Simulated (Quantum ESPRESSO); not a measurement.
# Be2C (Fm-3m): a volume series of phonon spectra

Aim: how the vibrations of Be2C shift with volume, and the expansion that follows.

Experimental results on record:
- heat capacity C_P per formula unit 43.3 J/mol/K near room temperature (given in “High-Throughput Prediction of Finite-Temperature Properties using the Quasi-Harmonic Approximation”, 2016, arXiv:1603.06924)

Method: DFT LDA, scalar-relativistic, plane waves, GBRV ultrasoft pseudopotentials, in Quantum ESPRESSO 7.5.

The database entry behind the starting cell differs from later determinations by our own check (0.1 to 0.3 % short, probably kX units), so it need not match the best structure at ambient conditions.

## (1) The structure

The structure is cubic, space group Fm-3m (No. 225). The conventional cell has a = 4.330 Å, b = 4.330 Å, c = 4.330 Å, α = 90.00°, β = 90.00°, γ = 90.00°. Be has 4 C at 1.87 Å nearest. Nearest to C lie 8 Be at 1.87 Å. Farther neighbours are not listed.

## (2) A first coarse run

A cheap single point shows whether the cell is a metal or an insulator and how far it is from rest; that sets the k-mesh and the occupations of what follows.

probe.in reads:

```
&CONTROL
  calculation = 'scf'
  prefix      = 'x'
  outdir      = './tmp'
  pseudo_dir  = './pseudo'
  tprnfor     = .true.
  tstress     = .true.
  verbosity   = 'high'
/
&SYSTEM
  ibrav       = 0
  nat         = 3
  ntyp        = 2
  ecutwfc     = 45.0
  ecutrho     = 270.0
  occupations = 'smearing'
  smearing    = 'gaussian'
  degauss     = 0.01
/
&ELECTRONS
  conv_thr         = 1.0d-07
  mixing_beta      = 0.7
  electron_maxstep = 100
/
ATOMIC_SPECIES
 Be      9.0122  Be.upf
 C      12.0110  C.upf
CELL_PARAMETERS angstrom
     0.000000000    2.165000000    2.165000000
     2.165000000    0.000000000    2.165000000
     2.165000000    2.165000000    0.000000000
ATOMIC_POSITIONS crystal
 Be     0.250000000   0.250000000   0.250000000
 Be     0.750000000   0.750000000   0.750000000
 C      0.000000000   0.000000000   0.000000000
K_POINTS automatic
 8 8 8 0 0 0
```

On the command line:

```
$ OMP_NUM_THREADS=1 mpirun -n 8 pw.x -nk 8 -in probe.in > probe.out
```

The log of the run:

```text
Program PWSCF v.7.5

     This program is part of the open-source Quantum ESPRESSO suite
     for quantum simulation of materials; please cite
         "P. Giannozzi et al., J. Phys.:Condens. Matter 21 395502 (2009);
         "P. Giannozzi et al., J. Phys.:Condens. Matter 29 465901 (2017);
         "P. Giannozzi et al., J. Chem. Phys. 152 154105 (2020);
     in publications or presentations arising from this work. More details at

     Message from routine setup:
     using ibrav=0 with symmetry is DISCOURAGED, use correct ibrav instead

     G-vector sticks info
     --------------------
     sticks:   dense  smooth     PW     G-vecs:    dense   smooth      PW
     Sum         625     421    139                10177     5601    1067

     Using Slab Decomposition

     bravais-lattice index     =            0
     lattice parameter (alat)  =       5.7859  a.u.
     unit-cell volume          =     136.9621 (a.u.)^3
     number of atoms/cell      =            3
     number of atomic types    =            2
     number of electrons       =        12.00
     number of Kohn-Sham states=           10
     kinetic-energy cutoff     =      45.0000  Ry
     charge density cutoff     =     270.0000  Ry
     scf convergence threshold =      1.0E-07
     mixing beta               =       0.7000
     number of iterations used =            8  plain     mixing
     Exchange-correlation= SLA  PZ   NOGX NOGC
                           (   1   1   0   0   0   0   0)

     celldm(1)=   5.785911  celldm(2)=   0.000000  celldm(3)=   0.000000
     celldm(4)=   0.000000  celldm(5)=   0.000000  celldm(6)=   0.000000

     crystal axes: (cart. coord. in units of alat)
               a(1) = (   0.000000   0.707107   0.707107 )
               a(2) = (   0.707107   0.000000   0.707107 )
               a(3) = (   0.707107   0.707107   0.000000 )

     reciprocal axes: (cart. coord. in units 2 pi/alat)
               b(1) = ( -0.707107  0.707107  0.707107 )
               b(2) = (  0.707107 -0.707107  0.707107 )
               b(3) = (  0.707107  0.707107 -0.707107 )

     PseudoPot. # 1 for Be read from file:
     ./pseudo/Be.upf
     Pseudo is Ultrasoft, Zval =  4.0
     Using radial grid of  769 points,  6 beta functions with:
                l(1) =   0
                l(2) =   0
                l(3) =   0
                l(4) =   1
                l(5) =   1
                l(6) =   2
     Q(r) pseudized with 10 coefficients,  rinner =    1.000   1.000   1.000
                                                       1.000   1.000

     PseudoPot. # 2 for C  read from file:
     ./pseudo/C.upf
     Pseudo is Ultrasoft + core correction, Zval =  4.0
     Using radial grid of  721 points,  4 beta functions with:
                l(1) =   0
                l(2) =   0
                l(3) =   1
                l(4) =   1
     Q(r) pseudized with  8 coefficients,  rinner =    1.100   1.100   1.100

     atomic species   valence    mass     pseudopotential
     Be                4.00     9.01220     Be( 1.00)
     C                 4.00    12.01100     C ( 1.00)

     48 Sym. Ops., with inversion, found

                                    s                        frac. trans.

      isym =  1     identity

 cryst.   s( 1) = (     1          0          0      )
                  (     0          1          0      )
                  (     0          0          1      )

 cart.    s( 1) = (  1.0000000 -0.0000000  0.0000000 )
                  ( -0.0000000  1.0000000  0.0000000 )
                  ( -0.0000000  0.0000000  1.0000000 )

      isym =  2     180 deg rotation - cart. axis [0,0,1]

 cryst.   s( 2) = (     0          1         -1      )
                  (     1          0         -1      )
                  (     0          0         -1      )

 cart.    s( 2) = ( -1.0000000  0.0000000  0.0000000 )
                  (  0.0000000 -1.0000000  0.0000000 )
                  (  0.0000000 -0.0000000  1.0000000 )

      isym =  3     180 deg rotation - cart. axis [0,1,0]

 cryst.   s( 3) = (     0         -1          1      )
                  (     0         -1          0      )
                  (     1         -1          0      )

 cart.    s( 3) = ( -1.0000000 -0.0000000 -0.0000000 )
                  (  0.0000000  1.0000000 -0.0000000 )
                  (  0.0000000  0.0000000 -1.0000000 )

      isym =  4     180 deg rotation - cart. axis [1,0,0]

 cryst.   s( 4) = (    -1          0          0      )
                  (    -1          0          1      )
                  (    -1          1          0      )

 cart.    s( 4) = (  1.0000000  0.0000000 -0.0000000 )
                  ( -0.0000000 -1.0000000 -0.0000000 )
                  ( -0.0000000 -0.0000000 -1.0000000 )

      isym =  5     180 deg rotation - cart. axis [1,1,0]

 cryst.   s( 5) = (    -1          0          1      )
[...]
cart.    s( 5) = ( -0.0000000  1.0000000 -0.0000000 )
[...]
isym =  6     180 deg rotation - cart. axis [1,-1,0]

 cryst.   s( 6) = (     0         -1          0      )
[...]
cart.    s( 6) = (  0.0000000 -1.0000000 -0.0000000 )
[...]
isym =  7      90 deg rotation - cart. axis [0,0,-1]

 cryst.   s( 7) = (     0          1          0      )
[...]
cart.    s( 7) = (  0.0000000  1.0000000  0.0000000 )
[...]
isym =  8      90 deg rotation - cart. axis [0,0,1]

 cryst.   s( 8) = (     1          0         -1      )
[...]
cart.    s( 8) = ( -0.0000000 -1.0000000  0.0000000 )
[...]
isym =  9     180 deg rotation - cart. axis [1,0,1]

 cryst.   s( 9) = (    -1          1          0      )
[...]
cart.    s( 9) = (  0.0000000  0.0000000  1.0000000 )
[...]
isym = 10     180 deg rotation - cart. axis [-1,0,1]

 cryst.   s(10) = (     0          0         -1      )
[...]
cart.    s(10) = ( -0.0000000  0.0000000 -1.0000000 )
[...]
isym = 11      90 deg rotation - cart. axis [0,1,0]

 cryst.   s(11) = (     0          0          1      )
[...]
cart.    s(11) = ( -0.0000000 -0.0000000  1.0000000 )
[...]
isym = 12      90 deg rotation - cart. axis [0,-1,0]

 cryst.   s(12) = (     1         -1          0      )
[...]
cart.    s(12) = (  0.0000000 -0.0000000 -1.0000000 )
[...]
isym = 13     180 deg rotation - cart. axis [0,1,1]

[...]
occupation numbers
[...]
k = 0.3536 0.0000 0.0000 (   713 PWs)   bands (ev):

[...]
occupation numbers
[...]
k = 0.4419 0.0884-0.0884 (   697 PWs)   bands (ev):

[...]
occupation numbers
[...]
k =-0.1768-0.5303 0.5303 (   701 PWs)   bands (ev):

[...]
occupation numbers
[...]
k =-0.0884-0.4419 0.4419 (   700 PWs)   bands (ev):

[...]
occupation numbers
[...]
k = 0.0000-0.3536 0.3536 (   688 PWs)   bands (ev):

[...]
k = 0.5303-0.0000 0.0000 (   700 PWs)   bands (ev):

[...]
k =-0.0884-0.6187 0.6187 (   704 PWs)   bands (ev):

[...]
k = 0.0000-0.5303 0.5303 (   706 PWs)   bands (ev):

[...]
k =-0.7071 0.0000 0.0000 (   692 PWs)   bands (ev):

[...]
k = 0.3536 0.1768 0.0000 (   700 PWs)   bands (ev):

[...]
occupation numbers
[...]
k =-0.2652-0.4419 0.6187 (   698 PWs)   bands (ev):

[...]
occupation numbers
[...]
k =-0.1768-0.3536 0.5303 (   702 PWs)   bands (ev):

[...]
occupation numbers
[...]
k =-0.1768-0.5303 0.7071 (   691 PWs)   bands (ev):

[...]
occupation numbers
[...]
k =-0.0884-0.4419 0.6187 (   705 PWs)   bands (ev):

   -87.9827 -87.9776  -1.3698   2.8104   4.3663   5.2244  14.2908  18.1332
    18.6660  21.6829

     occupation numbers
     1.0000   1.0000   1.0000   1.0000   1.0000   1.0000   0.0000   0.0000
     0.0000   0.0000

          k = 0.0000-0.3536 0.5303 (   701 PWs)   bands (ev):

   -87.9821 -87.9782  -1.5619   2.7362   4.2668   5.9160  15.0514  17.5971
    18.9360  21.4079

     occupation numbers
     1.0000   1.0000   1.0000   1.0000   1.0000   1.0000   0.0000   0.0000
     0.0000   0.0000

          k =-0.7071 0.1768-0.0000 (   706 PWs)   bands (ev):

   -87.9848 -87.9754  -1.2833   3.3625   4.2410   4.7144  12.7753  16.6686
    20.9127  22.8670

     occupation numbers
     1.0000   1.0000   1.0000   1.0000   1.0000   1.0000   0.0000   0.0000
     0.0000   0.0000

          k =-0.7071 0.3536 0.0000 (   700 PWs)   bands (ev):

   -87.9801 -87.9801  -1.1008   3.5494   3.9708   3.9708  15.5001  17.9442
    19.3398  19.3398

     occupation numbers
     1.0000   1.0000   1.0000   1.0000   1.0000   1.0000   0.0000   0.0000
     0.0000   0.0000

     the Fermi energy is    10.3972 ev

!    total energy              =     -67.58149012 Ry
     estimated scf accuracy    <       0.00000001 Ry
     smearing contrib. (-TS)   =      -0.00000000 Ry
     internal energy E=F+TS    =     -67.58149012 Ry

     The total energy is F=E-TS. E is the sum of the following terms:
     one-electron contribution =     -27.06049084 Ry
     hartree contribution      =      10.35460770 Ry
     xc contribution           =     -13.44594546 Ry
     ewald contribution        =     -37.42966153 Ry

     convergence has been achieved in   8 iterations

     Forces acting on atoms (cartesian axes, Ry/au):

     atom    1 type  1   force =     0.00000000    0.00000000    0.00000000
     atom    2 type  1   force =     0.00000000   -0.00000000   -0.00000000
     atom    3 type  2   force =    -0.00000000   -0.00000000   -0.00000000
     The non-local contrib.  to forces
     atom    1 type  1   force =    -0.00000000    0.00000000   -0.00000000
     atom    2 type  1   force =     0.00000000   -0.00000000    0.00000000
     atom    3 type  2   force =     0.00000000    0.00000000    0.00000000
     The ionic contribution  to forces
     atom    1 type  1   force =     0.00000000    0.00000000    0.00000000
     atom    2 type  1   force =    -0.00000000    0.00000000    0.00000000
     atom    3 type  2   force =     0.00000000    0.00000000    0.00000000
     The local contribution  to forces
     atom    1 type  1   force =    -0.00000000   -0.00000000   -0.00000000
     atom    2 type  1   force =    -0.00000000   -0.00000000   -0.00000000
     atom    3 type  2   force =     0.00000000    0.00000000    0.00000000
     The core correction contribution to forces
     atom    1 type  1   force =     0.00000000    0.00000000    0.00000000
     atom    2 type  1   force =     0.00000000    0.00000000    0.00000000
     atom    3 type  2   force =     0.00000000    0.00000000    0.00000000
     The Hubbard contrib.    to forces
     atom    1 type  1   force =     0.00000000    0.00000000    0.00000000
     atom    2 type  1   force =     0.00000000    0.00000000    0.00000000
     atom    3 type  2   force =     0.00000000    0.00000000    0.00000000
     The SCF correction term to forces
     atom    1 type  1   force =    -0.00000000   -0.00000000    0.00000000
     atom    2 type  1   force =     0.00000000    0.00000000   -0.00000000
     atom    3 type  2   force =    -0.00000000    0.00000000   -0.00000000

     Total force =     0.000000     Total SCF correction =     0.000000

     Computing stress (Cartesian axis) and pressure

          total   stress  (Ry/bohr**3)                   (kbar)     P=      -85.32
  -0.00058001   0.00000000   0.00000000          -85.32        0.00        0.00
   0.00000000  -0.00058001   0.00000000            0.00      -85.32        0.00
   0.00000000   0.00000000  -0.00058001            0.00        0.00      -85.32

     kinetic stress (kbar)  10167.76     -0.00     -0.00
                               -0.00  10167.76     -0.00
                               -0.00     -0.00  10167.76

     local   stress (kbar)   4510.53     -0.00     -0.00
                               -0.00   4510.53     -0.00
                               -0.00     -0.00   4510.53

     nonloc. stress (kbar)   -576.44      0.00     -0.00
                                0.00   -576.44     -0.00
                               -0.00     -0.00   -576.44

     hartree stress (kbar)   3707.15     -0.00      0.00
                               -0.00   3707.15      0.00
                                0.00      0.00   3707.15

     exc-cor stress (kbar)  -4342.38      0.00      0.00
                                0.00  -4342.38      0.00
                                0.00      0.00  -4342.38

     corecor stress (kbar)   -151.42      0.00     -0.00
                                0.00   -151.42     -0.00
                               -0.00     -0.00   -151.42

     ewald   stress (kbar) -13400.53      0.00      0.00
                                0.00 -13400.53      0.00
                                0.00      0.00 -13400.53

     hubbard stress (kbar)      0.00      0.00      0.00
                                0.00      0.00      0.00
                                0.00      0.00      0.00

     DFT-D   stress (kbar)      0.00      0.00      0.00
[...]
XDM     stress (kbar)      0.00      0.00      0.00
[...]
dft-nl  stress (kbar)      0.00      0.00      0.00
                                0.00      0.00      0.00
                                0.00      0.00      0.00

     TS-vdW  stress (kbar)      0.00      0.00      0.00
                                0.00      0.00      0.00
                                0.00      0.00      0.00

     MDB     stress (kbar)      0.00      0.00      0.00
                                0.00      0.00      0.00
                                0.00      0.00      0.00

     3D-RISM stress (kbar)      0.00      0.00      0.00
                                0.00      0.00      0.00
                                0.00      0.00      0.00

     Writing all to output data dir ./tmp/x.save/ :
     XML data file, charge density, pseudopotentials, collected wavefunctions

   JOB DONE.
```

It took 1.5 s on 8 MPI ranks of Arm Neoverse V1, shared host; 10 s of CPU time.

Numbers from this step:

```
volume per atom   : 6.765 Å³
pressure          : -8.532 GPa
gap on the k-mesh : 1.182 eV
```

The start is under -8.5 GPa at this level and looks like an insulator or semiconductor on this mesh.

[end of part 1 of 10]

[Logs are printed without paths, hosts, clocks, repeated set-up lines and the standing remarks that a program may print on its own settings, such as how far it seeks lower states.]

[Hosts, paths, dates, database ids (printed as entryN), source tags and the programs' standing remarks are cut or masked in the printed files.]

[A step with changed settings may run another functional than the one named; its input shows which.]

[Of the runs on displaced cells, only some may be shown.]
